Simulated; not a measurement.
Entries from a set of simulations; values are calculated unless marked as measured.

### Lattice dynamics of O (R-3m, 2 atoms in the cell)

The structure is trigonal, space group R-3m (No. 166). Conventional cell: a = 3.910 Å, b = 3.910 Å, c = 11.993 Å, α = 90.00°, β = 90.00°, γ = 120.00°. Nearest to O lie 1 O at 1.21 Å.

```
method                                                  : DFT PBEsol, scalar-relativistic, plane waves, PseudoDojo norm-conserving pseudopotentials
program                                                 : unnamed code
settings of one run                                     : cutoff 1142.88 eV, 10×10×10 k-mesh, 2×2×2 q-mesh, Gaussian occupations, smearing width 0.02 eV, collinear spin, starting moments 0.62 0.62 μB
cost                                                    : 6 runs, 15 min in all on 4 threads of Arm Neoverse V1, shared host (the runs of this entry)
notes                                                   : The run is spin-polarised, with a total moment of 2.00 μB a cell (absolute 2.04). The program’s warnings: eigensolver not converged, magnetic order settling ended and rigid motions above zero. The ferromagnetic order comes from parallel starting moments and need not be the ground state. Molecules or layers are held here by dispersion, which a functional without a dispersion term lacks, so the volume and the soft modes are poorly fixed (LDA binds such crystals far too tightly, GGAs too loosely). A phonon run warned that its eigensolver left some bands unconverged in a pass. [rest of the remark cut]
space group after relaxation (within 0.01 Å)            : R-3m
volume per atom                                         : 26.5 Å³
gap on the k-mesh                                       : 1.88 eV
highest optical mode at the zone centre (no LO-TO term) : 1577 cm⁻¹
top of the zone-centre spectrum with the field          : 1577 cm⁻¹
lowest optical zone-centre mode                         : -36.7 cm⁻¹
mean high-frequency dielectric constant                 : 1.44
largest Born charge (third of the trace)                : 0 e
lowest mode on the q mesh (acoustic modes at Γ apart)   : -37.9 cm⁻¹
highest frequency on the path or at a solved wavevector : 1578 cm⁻¹
imaginary modes on the 2×2×2 q mesh                     : yes
net magnetic moment of the cell as run                  : 2.00 μB
```

Modes are clearly imaginary (beyond 10i cm⁻¹) at 4 of the 4 irreducible wavevectors, most at q = (-0.5, -0.5, -0.5) (37.9i cm⁻¹), so this structure is not a minimum of the energy. The optical modes at Γ span -37 to 1577 cm⁻¹ (negative means imaginary).

[Logs are printed without paths, hosts, clocks, repeated set-up lines and the standing remarks that a program may print on its own settings, such as how far it seeks lower states.]

[Hosts, paths, dates, database ids (printed as entryN), source tags and the programs' standing remarks are cut or masked in the printed files.]
